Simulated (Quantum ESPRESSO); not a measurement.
**Al3V: parallel and opposed starts**

A self-consistent run ends on one state, which hangs on the start. Several orders of Al3V are started in Quantum ESPRESSO and their energies compared.

Program: Quantum ESPRESSO 7.5. Level of theory: PBE; plane waves with GBRV 1.5 PBE potentials, no spin-orbit coupling. Results are calculated unless marked as measured.

**1. The starting structure**

It takes space group Pm-3m (No. 221, cubic). The conventional cell has a = 3.905 Å, b = 3.905 Å, c = 3.905 Å, α = 90.00°, β = 90.00°, γ = 90.00°. Nearest to Al lie 8 Al at 2.76 Å and 4 V at 2.76 Å. Nearest to V lie 12 Al at 2.76 Å. Farther neighbours are not listed.

The cell comes from Materials Project 2023-11-01, a database of computed structures, and need not be the stable phase.

**2. Run 1 (ferro +)**

The signs are those of the starting moments on the seeded atoms, the atoms that are given a moment.

The input, pw.in:

```
&CONTROL
  calculation = 'scf'
  prefix = 'pwscf'
  outdir = './tmp'
  pseudo_dir = './pseudo'
  disk_io = 'nowf'
/
&SYSTEM
  ibrav = 0
  celldm(1) = 8
  nat = 4
  ntyp = 2
  ecutwfc = 40
  ecutrho = 280
  nbnd = 19
  occupations = 'smearing'
  smearing = 'fd'
  degauss = 0.00734986
  nspin = 2
  starting_magnetization(1) = 0
  starting_magnetization(2) = 0.1154
/
&ELECTRONS
  conv_thr = 8d-09
  electron_maxstep = 150
  mixing_beta = 0.3
/
ATOMIC_SPECIES
Al     26.9815 al_pbe_v1.uspp.F.UPF
V      50.9415 v_pbe_v1.4.uspp.F.UPF
CELL_PARAMETERS alat
   0.9225057125324    0.0000000000000    0.0000000000000
   0.0000000000000    0.9225057125324    0.0000000000000
   0.0000000000000    0.0000000000000    0.9225057125324
ATOMIC_POSITIONS crystal
Al      0.5000000000    0.5000000000    0.0000000000
Al      0.5000000000    0.0000000000    0.5000000000
Al      0.0000000000    0.5000000000    0.5000000000
V       0.0000000000    0.0000000000    0.0000000000
K_POINTS automatic
8 8 8 0 0 0
```

On the command line:

```bash
$ OMP_NUM_THREADS=1 mpirun -n 2 pw.x -nk 2 -in pw.in > pw.out
```

The log of the run:

```text
Program PWSCF v.7.5 starts
     [... lines left out ...]
     number of atoms/cell      =            4
     [... lines left out ...]
     number of electrons       =        22.00
     number of Kohn-Sham states=           19
     kinetic-energy cutoff     =      40.0000  Ry
     charge density cutoff     =     280.0000  Ry
     scf convergence threshold =      8.0E-09
     [... lines left out ...]
     48 Sym. Ops., with inversion, found
     [... lines left out ...]
     number of k points=    35  Fermi-Dirac smearing, width (Ry)=  0.0073
     [... lines left out ...]
     iteration #150     ecut=    40.00 Ry     beta= 0.30
     [... lines left out ...]
     estimated scf accuracy    <       0.00001970 Ry
     total magnetization       =     0.40 Bohr mag/cell
     absolute magnetization    =     0.45 Bohr mag/cell
     [... lines left out ...]
     convergence NOT achieved after 150 iterations: stopping
   JOB DONE.
[key lines of the parts left out:]
total energy              =    -165.24492135 Ry
```

It took 4.5 min on 2 MPI ranks of Arm Neoverse V2, shared host; peak memory 0.28 GiB.

Residual by cycle:

cycle, log10 residual and a bar from the least value:
```
        1        0.1 ##############################
       15       -4.4 
       28       -3.8 ####
       42       -2.7 ############
       55       -3.5 ######
       69       -3.1 #########
       82       -4.3 #
       96       -2.9 ##########
      109       -3.9 ####
      123       -3.7 #####
      136       -3.7 #####
      150       -3.6 ######
```

No converged result was reached; the numbers in the log don't describe the system.

After 150 cycles the residual stands at 2.7e-4, against 3.2e-4 at cycle 76 and a least value of 8.4e-6. The cap of 150 cycles in the input ended the loop.

**3. Run 2 (antiferro q=(0,1/2,1/2) +−)**

This order needs a doubled cell of 8 atoms. The wavevector q is in fractions of the reciprocal vectors of the crystal's primitive cell, as the cells of these inputs are built from it; moments change sign between cells as cos(2π q·R).

The input, pw.in:

```
&CONTROL
  calculation = 'scf'
  prefix = 'pwscf'
  outdir = './tmp'
  pseudo_dir = './pseudo'
  disk_io = 'nowf'
/
&SYSTEM
  ibrav = 0
  celldm(1) = 8
  nat = 8
  ntyp = 3
  ecutwfc = 40
  ecutrho = 280
  nbnd = 33
  occupations = 'smearing'
  smearing = 'fd'
  degauss = 0.00734986
  nspin = 2
  starting_magnetization(1) = 0
  starting_magnetization(2) = 0.1154
  starting_magnetization(3) = -0.1154
/
&ELECTRONS
  conv_thr = 1.6d-08
  electron_maxstep = 150
  mixing_beta = 0.3
/
ATOMIC_SPECIES
Al     26.9815 al_pbe_v1.uspp.F.UPF
V1     50.9415 v_pbe_v1.4.uspp.F.UPF
V2     50.9415 v_pbe_v1.4.uspp.F.UPF
CELL_PARAMETERS alat
   0.9225057125324    0.0000000000000    0.0000000000000
   0.0000000000000    1.8450114250649    0.0000000000000
   0.0000000000000    0.9225057125324    0.9225057125324
ATOMIC_POSITIONS crystal
Al      0.5000000000    0.2500000000    0.0000000000
Al      0.5000000000    0.7500000000    0.0000000000
Al      0.5000000000    0.7500000000    0.5000000000
Al      0.5000000000    0.2500000000    0.5000000000
Al      0.0000000000    0.0000000000    0.5000000000
Al      0.0000000000    0.5000000000    0.5000000000
V1      0.0000000000    0.0000000000    0.0000000000
V2      0.0000000000    0.5000000000    0.0000000000
K_POINTS automatic
8 4 8 0 0 0
```

The log of the run:

```text
[banner, memory and clock lines left out]
Program PWSCF v.7.5 starts

     Message from routine setup:
     using ibrav=0 with symmetry is DISCOURAGED, use correct ibrav instead

     bravais-lattice index     =            0
     lattice parameter (alat)  =       8.0000  a.u.
     unit-cell volume          =     803.9095 (a.u.)^3
     number of atoms/cell      =            8
     number of atomic types    =            3
     number of electrons       =        44.00
     number of Kohn-Sham states=           33
     kinetic-energy cutoff     =      40.0000  Ry
     charge density cutoff     =     280.0000  Ry
     scf convergence threshold =      1.6E-08
     mixing beta               =       0.3000
     number of iterations used =            8  plain     mixing
     Exchange-correlation=  SLA  PW   PBX  PBC
                           (   1   4   3   4   0   0   0)

     celldm(1)=   8.000000  celldm(2)=   0.000000  celldm(3)=   0.000000
     celldm(4)=   0.000000  celldm(5)=   0.000000  celldm(6)=   0.000000

     crystal axes: (cart. coord. in units of alat)
               a(1) = (   0.922506   0.000000   0.000000 )
               a(2) = (   0.000000   1.845011   0.000000 )
               a(3) = (   0.000000   0.922506   0.922506 )

     reciprocal axes: (cart. coord. in units 2 pi/alat)
               b(1) = (  1.084004  0.000000  0.000000 )
               b(2) = (  0.000000  0.542002 -0.542002 )
               b(3) = (  0.000000  0.000000  1.084004 )

     PseudoPot. # 1 for Al read from file:
     al_pbe_v1.uspp.F.UPF
     Pseudo is Ultrasoft + core correction, Zval =  3.0

     PseudoPot. # 2 for V  read from file:
     v_pbe_v1.4.uspp.F.UPF
     Pseudo is Ultrasoft + core correction, Zval = 13.0

     PseudoPot. # 3 for V  read from file:
     v_pbe_v1.4.uspp.F.UPF
     Pseudo is Ultrasoft + core correction, Zval = 13.0

     atomic species   valence    mass     pseudopotential
     Al                3.00    26.98150     Al( 1.00)
     V1               13.00    50.94150     V ( 1.00)
     V2               13.00    50.94150     V ( 1.00)

     Starting magnetic structure
     atomic species   magnetization
     Al              0.000
     V1              0.115
     V2             -0.115

     16 Sym. Ops., with inversion, found

   Cartesian axes

     site n.     atom                  positions (alat units)
         1        Al     tau(   1) = (   0.4612529   0.4612529   0.0000000  )
         2        Al     tau(   2) = (   0.4612529   1.3837586   0.0000000  )
         3        Al     tau(   3) = (   0.4612529   1.8450114   0.4612529  )
         4        Al     tau(   4) = (   0.4612529   0.9225057   0.4612529  )
         5        Al     tau(   5) = (   0.0000000   0.4612529   0.4612529  )
         6        Al     tau(   6) = (   0.0000000   1.3837586   0.4612529  )
         7        V1     tau(   7) = (   0.0000000   0.0000000   0.0000000  )
         8        V2     tau(   8) = (   0.0000000   0.9225057   0.0000000  )

     number of k points=    45  Fermi-Dirac smearing, width (Ry)=  0.0073
                       cart. coord. in units 2pi/alat
        k(    1) = (   0.0000000   0.0000000   0.0000000), wk =   0.0039062
        k(    2) = (   0.0000000   0.0000000   0.1355005), wk =   0.0156250
        k(    3) = (   0.0000000   0.0000000   0.2710010), wk =   0.0156250
        k(    4) = (   0.0000000   0.0000000   0.4065015), wk =   0.0156250
        k(    5) = (   0.0000000   0.0000000  -0.5420021), wk =   0.0039062
        [... 40 further k-points ...]

     Dense  grid:    63535 G-vectors     FFT dimensions: (  40,  80,  60)

     Smooth grid:    27393 G-vectors     FFT dimensions: (  30,  60,  45)

     Generating pointlists ...
     new r_m :   0.2691 (alat units)  2.1526 (a.u.) for type    1
     new r_m :   0.2691 (alat units)  2.1526 (a.u.) for type    2
     new r_m :   0.2691 (alat units)  2.1526 (a.u.) for type    3

     Initial potential from superposition of free atoms

     starting charge      43.9828, renormalised to      44.0000

     negative rho (up, down):  9.162E-04 9.162E-04
     Starting wfcs are   44 randomized atomic wfcs

     Self-consistent Calculation

     iteration #  1     ecut=    40.00 Ry     beta= 0.30
     Davidson diagonalization with overlap
     ethr =  1.00E-02,  avg # of iterations =  3.9

     Threshold (ethr) on eigenvalues was too large:
     Diagonalizing with lowered threshold

     Davidson diagonalization with overlap
     ethr =  4.60E-04,  avg # of iterations =  2.3

     negative rho (up, down):  9.113E-04 9.112E-04

     total energy              =    -330.44471786 Ry
     estimated scf accuracy    <       0.19038936 Ry

     total magnetization       =    -0.00 Bohr mag/cell
     absolute magnetization    =     2.78 Bohr mag/cell

     iteration #  2     ecut=    40.00 Ry     beta= 0.30
     Davidson diagonalization with overlap
     ethr =  4.33E-04,  avg # of iterations =  3.3

     negative rho (up, down):  9.534E-04 9.535E-04

     total energy              =    -330.45655669 Ry
     estimated scf accuracy    <       0.35864567 Ry

     total magnetization       =     0.00 Bohr mag/cell
     absolute magnetization    =     1.99 Bohr mag/cell

     [... further iterations left out ...]

     iteration # 27     ecut=    40.00 Ry     beta= 0.30
     Davidson diagonalization with overlap
     ethr =  1.10E-10,  avg # of iterations =  4.6

     negative rho (up, down):  1.013E-03 1.025E-03

     total energy              =    -330.48994319 Ry
     estimated scf accuracy    <       0.00000002 Ry

     total magnetization       =     0.03 Bohr mag/cell
     absolute magnetization    =     0.03 Bohr mag/cell

     iteration # 28     ecut=    40.00 Ry     beta= 0.30
     Davidson diagonalization with overlap
     ethr =  5.53E-11,  avg # of iterations =  2.4

     negative rho (up, down):  1.013E-03 1.024E-03

     Magnetic moment per site  (integrated on atomic sphere of radius R)
     atom   1 (R=0.269)  charge=  1.6837  magn= -0.0001
     atom   2 (R=0.269)  charge=  1.6837  magn= -0.0001
     atom   3 (R=0.269)  charge=  1.6837  magn= -0.0001
     atom   4 (R=0.269)  charge=  1.6837  magn= -0.0001
     atom   5 (R=0.269)  charge=  1.6838  magn= -0.0001
     atom   6 (R=0.269)  charge=  1.6838  magn= -0.0001
     atom   7 (R=0.269)  charge= 11.5504  magn=  0.0128
     atom   8 (R=0.269)  charge= 11.5504  magn=  0.0118

     End of self-consistent calculation

     [... lines left out ...]
     the Fermi energy is    10.7048 ev

!    total energy              =    -330.48994320 Ry
     estimated scf accuracy    <       0.00000001 Ry
     smearing contrib. (-TS)   =      -0.01627642 Ry
     internal energy E=F+TS    =    -330.47366678 Ry

     The total energy is F=E-TS. E is the sum of the following terms:
     one-electron contribution =    -171.53983705 Ry
     hartree contribution      =     102.61263577 Ry
     xc contribution           =     -65.37518514 Ry
     ewald contribution        =    -196.17128036 Ry

     total magnetization       =     0.03 Bohr mag/cell
     absolute magnetization    =     0.03 Bohr mag/cell

     convergence has been achieved in  28 iterations
```

Wall time 4.2 min (2 MPI ranks); peak memory 0.59 GiB.

Spin moment in the atom's sphere by atom:

| atom | spin moment in the atom's sphere (μB) |
| --- | --- |
| Al1 | -0.0001 |
| Al2 | -0.0001 |
| Al3 | -0.0001 |
| Al4 | -0.0001 |
| Al5 | -0.0001 |
| Al6 | -0.0001 |
| V7 | 0.0128 |
| V8 | 0.0118 |

Read from the output:

| Item | Value |
| --- | --- |
| smearing term TS | 0.2215 eV |
| magnetization | 0.027 μB |
| absolute magnetization | 0.03 μB |
| final state | non-magnetic |

Spin density in the bc plane at fractional x = 0.000, with atoms of Al and V within 0.2 Å of it.

Ten even steps from '0' (-0.03 × 1e-2 e/Å³) to '9' (1.12 × 1e-2 e/Å³), each cell a mean:
```
9831000001588310000015
3631000000136310000001
0121000000001210000000
0000000000000000000000
0000000000000000000000
0000000000000000000000
0000000000000000000000
0000000000000000000000
0000000000000000000000
0000000000000000000000
0000000000000000000000
0000000011000000000110
1000000023210000000232
4100000025841000000259
9610000014985100000149
```
Columns run along b (7.8 Å), rows up along c (5.5 Å). Atoms in or near the plane, at fractional coordinates: Al at (0.00, 0.50), Al at (0.50, 0.50), V at (0.00, 0.00), V at (0.50, 0.00).

Valence density in the bc plane at fractional x = 0.000, with atoms of Al and V within 0.2 Å of it. It is the smooth field of the valence electrons, not physical close to the nuclei.

Ten steps, logarithmic in the rise over the least value, from '_' (0 e/Å³) to '@' (10 e/Å³), each cell a mean:
```
@@@@##--........::++%%@@@@##--........::++%%
%%@@%%++::........::==%%@@%%++::........::==
--++++==::::......::::--++++==::::......::::
::::::::::::::::::::::::::::::::::::::::::::
::::........::::......::::........::::......
..::..........::..____..::..........::..____
::..::........::..__--::..::........::..__--
++....::........::..::++....::........::..::
..____::::........::....____::::........::..
........::........::::........::........::::
::::::::::::::::::::::::::::::::::::::::::::
::::::::::::::--====--::::::::::::::--====--
==::........::--**####==::........::--**####
%%++::........::**@@@@%%++::........::**@@@@
%%%%==::........==%%@@%%%%==::........==%%@@
```
Columns run along b (7.8 Å), rows up along c (5.5 Å). Atoms in or near the plane, at fractional coordinates: Al at (0.00, 0.50), Al at (0.50, 0.50), V at (0.00, 0.00), V at (0.50, 0.00).

**4. Run 3 (antiferro q=(1/2,1/2,1/2) +−)**

This order needs a doubled cell of 8 atoms.

The input, pw.in:

```
&CONTROL
  calculation = 'scf'
  prefix = 'pwscf'
  outdir = './tmp'
  pseudo_dir = './pseudo'
  disk_io = 'nowf'
/
&SYSTEM
  ibrav = 0
  celldm(1) = 8
  nat = 8
  ntyp = 3
  ecutwfc = 40
  ecutrho = 280
  nbnd = 33
  occupations = 'smearing'
  smearing = 'fd'
  degauss = 0.00734986
  nspin = 2
  starting_magnetization(1) = 0
  starting_magnetization(2) = 0.1154
  starting_magnetization(3) = -0.1154
/
&ELECTRONS
  conv_thr = 1.6d-08
  electron_maxstep = 150
  mixing_beta = 0.3
/
ATOMIC_SPECIES
Al     26.9815 al_pbe_v1.uspp.F.UPF
V1     50.9415 v_pbe_v1.4.uspp.F.UPF
V2     50.9415 v_pbe_v1.4.uspp.F.UPF
CELL_PARAMETERS alat
   1.8450114250649    0.0000000000000    0.0000000000000
   0.9225057125324    0.9225057125324    0.0000000000000
   0.9225057125324    0.0000000000000    0.9225057125324
ATOMIC_POSITIONS crystal
Al      0.0000000000    0.5000000000    0.0000000000
Al      0.5000000000    0.5000000000    0.0000000000
Al      0.0000000000    0.0000000000    0.5000000000
Al      0.5000000000    0.0000000000    0.5000000000
Al      0.5000000000    0.5000000000    0.5000000000
Al      0.0000000000    0.5000000000    0.5000000000
V1      0.0000000000    0.0000000000    0.0000000000
V2      0.5000000000    0.0000000000    0.0000000000
K_POINTS automatic
4 8 8 0 0 0
```

The log of the run:

```text
     [... lines left out ...]
Program PWSCF v.7.5 starts
     [... lines left out ...]
     number of atoms/cell      =            8
     [... lines left out ...]
     number of electrons       =        44.00
     number of Kohn-Sham states=           33
     kinetic-energy cutoff     =      40.0000  Ry
     charge density cutoff     =     280.0000  Ry
     scf convergence threshold =      1.6E-08
     [... lines left out ...]
     48 Sym. Ops., with inversion, found
     [... lines left out ...]
     number of k points=    19  Fermi-Dirac smearing, width (Ry)=  0.0073
     [... lines left out ...]
     iteration # 19     ecut=    40.00 Ry     beta= 0.30
     [... lines left out ...]
     Magnetic moment per site  (integrated on atomic sphere of radius R)
     atom   1 (R=0.269)  charge=  1.6848  magn=  0.0000
     atom   2 (R=0.269)  charge=  1.6848  magn=  0.0000
     atom   3 (R=0.269)  charge=  1.6848  magn=  0.0000
     atom   4 (R=0.269)  charge=  1.6848  magn=  0.0000
     atom   5 (R=0.269)  charge=  1.6848  magn=  0.0000
     atom   6 (R=0.269)  charge=  1.6848  magn=  0.0000
     atom   7 (R=0.269)  charge= 11.5547  magn=  0.7880
     atom   8 (R=0.269)  charge= 11.5546  magn= -0.7900
     [... lines left out ...]
     the Fermi energy is    10.6613 ev
!    total energy              =    -330.49118446 Ry
     estimated scf accuracy    <          9.9E-09 Ry
     smearing contrib. (-TS)   =      -0.01617413 Ry
     [... lines left out ...]
     total magnetization       =    -0.00 Bohr mag/cell
     absolute magnetization    =     1.93 Bohr mag/cell
     convergence has been achieved in  19 iterations
```

Elapsed: 1.7 min, on 2 MPI ranks; peak memory 0.5 GiB.

Spin moment in the atom's sphere by atom:

| atom | spin moment in the atom's sphere (μB) |
| --- | --- |
| Al1 | 0.000 |
| Al2 | 0.000 |
| Al3 | 0.000 |
| Al4 | 0.000 |
| Al5 | 0.000 |
| Al6 | 0.000 |
| V7 | 0.788 |
| V8 | -0.790 |

This step gave:

| Property | Result |
| --- | --- |
| smearing term TS | 0.2201 eV |
| magnetization | 0 μB |
| absolute magnetization | 1.93 μB |
| final state | antiferromagnetic |

**5. Run 4 (antiferro q=(0,0,1/2) +−)**

This order needs a doubled cell of 8 atoms.

The input, pw.in:

```
&CONTROL
  calculation = 'scf'
  prefix = 'pwscf'
  outdir = './tmp'
  pseudo_dir = './pseudo'
  disk_io = 'nowf'
/
&SYSTEM
  ibrav = 0
  celldm(1) = 8
  nat = 8
  ntyp = 3
  ecutwfc = 40
  ecutrho = 280
  nbnd = 33
  occupations = 'smearing'
  smearing = 'fd'
  degauss = 0.00734986
  nspin = 2
  starting_magnetization(1) = 0
  starting_magnetization(2) = 0.1154
  starting_magnetization(3) = -0.1154
/
&ELECTRONS
  conv_thr = 1.6d-08
  electron_maxstep = 150
  mixing_beta = 0.3
/
ATOMIC_SPECIES
Al     26.9815 al_pbe_v1.uspp.F.UPF
V1     50.9415 v_pbe_v1.4.uspp.F.UPF
V2     50.9415 v_pbe_v1.4.uspp.F.UPF
CELL_PARAMETERS alat
   0.9225057125324    0.0000000000000    0.0000000000000
   0.0000000000000    0.9225057125324    0.0000000000000
   0.0000000000000    0.0000000000000    1.8450114250649
ATOMIC_POSITIONS crystal
Al      0.5000000000    0.5000000000    0.0000000000
Al      0.5000000000    0.5000000000    0.5000000000
Al      0.5000000000    0.0000000000    0.2500000000
Al      0.5000000000    0.0000000000    0.7500000000
Al      0.0000000000    0.5000000000    0.2500000000
Al      0.0000000000    0.5000000000    0.7500000000
V1      0.0000000000    0.0000000000    0.0000000000
V2      0.0000000000    0.0000000000    0.5000000000
K_POINTS automatic
8 8 4 0 0 0
```

The log of the run:

```text
     [... lines left out ...]
Program PWSCF v.7.5 starts
     [... lines left out ...]
     number of atoms/cell      =            8
     [... lines left out ...]
     number of electrons       =        44.00
     number of Kohn-Sham states=           33
     kinetic-energy cutoff     =      40.0000  Ry
     charge density cutoff     =     280.0000  Ry
     scf convergence threshold =      1.6E-08
     [... lines left out ...]
     16 Sym. Ops., with inversion, found
     [... lines left out ...]
     number of k points=    45  Fermi-Dirac smearing, width (Ry)=  0.0073
     [... lines left out ...]
     iteration # 31     ecut=    40.00 Ry     beta= 0.30
     [... lines left out ...]
     Magnetic moment per site  (integrated on atomic sphere of radius R)
     atom   1 (R=0.269)  charge=  1.6835  magn= -0.0000
     atom   2 (R=0.269)  charge=  1.6835  magn=  0.0000
     atom   3 (R=0.269)  charge=  1.6835  magn=  0.0000
     atom   4 (R=0.269)  charge=  1.6835  magn=  0.0000
     atom   5 (R=0.269)  charge=  1.6835  magn=  0.0000
     atom   6 (R=0.269)  charge=  1.6835  magn=  0.0000
     atom   7 (R=0.269)  charge= 11.5504  magn= -0.0006
     atom   8 (R=0.269)  charge= 11.5503  magn= -0.0012
     [... lines left out ...]
     the Fermi energy is    10.7047 ev
!    total energy              =    -330.48994399 Ry
     estimated scf accuracy    <       0.00000001 Ry
     smearing contrib. (-TS)   =      -0.01627578 Ry
     [... lines left out ...]
     total magnetization       =    -0.00 Bohr mag/cell
     absolute magnetization    =     0.00 Bohr mag/cell
     convergence has been achieved in  31 iterations
```

Run time: 4 min. Hardware: 2 MPI ranks; peak memory 0.57 GiB.

Numbers from this step:

| Property | Result |
| --- | --- |
| smearing term TS | 0.2214 eV |
| magnetization | 0 μB |
| absolute magnetization | 0 μB |
| final state | non-magnetic |
| largest moment | 0 μB |

(Continued in part 2 of 2.)

[Logs and program files are shortened in this print: banners, set-up blocks, solver, clock and traceback lines can be left out without a mark of their own.]

[Logs are printed without paths, hosts, clocks, repeated set-up lines and the standing remarks that a program may print on its own settings, such as how far it seeks lower states.]

[Hosts, paths, dates, database ids (printed as entryN), source tags and the programs' standing remarks are cut or masked in the printed files.]

[Where a cell is said to come from a database of computed structures, the database is the Materials Project.]
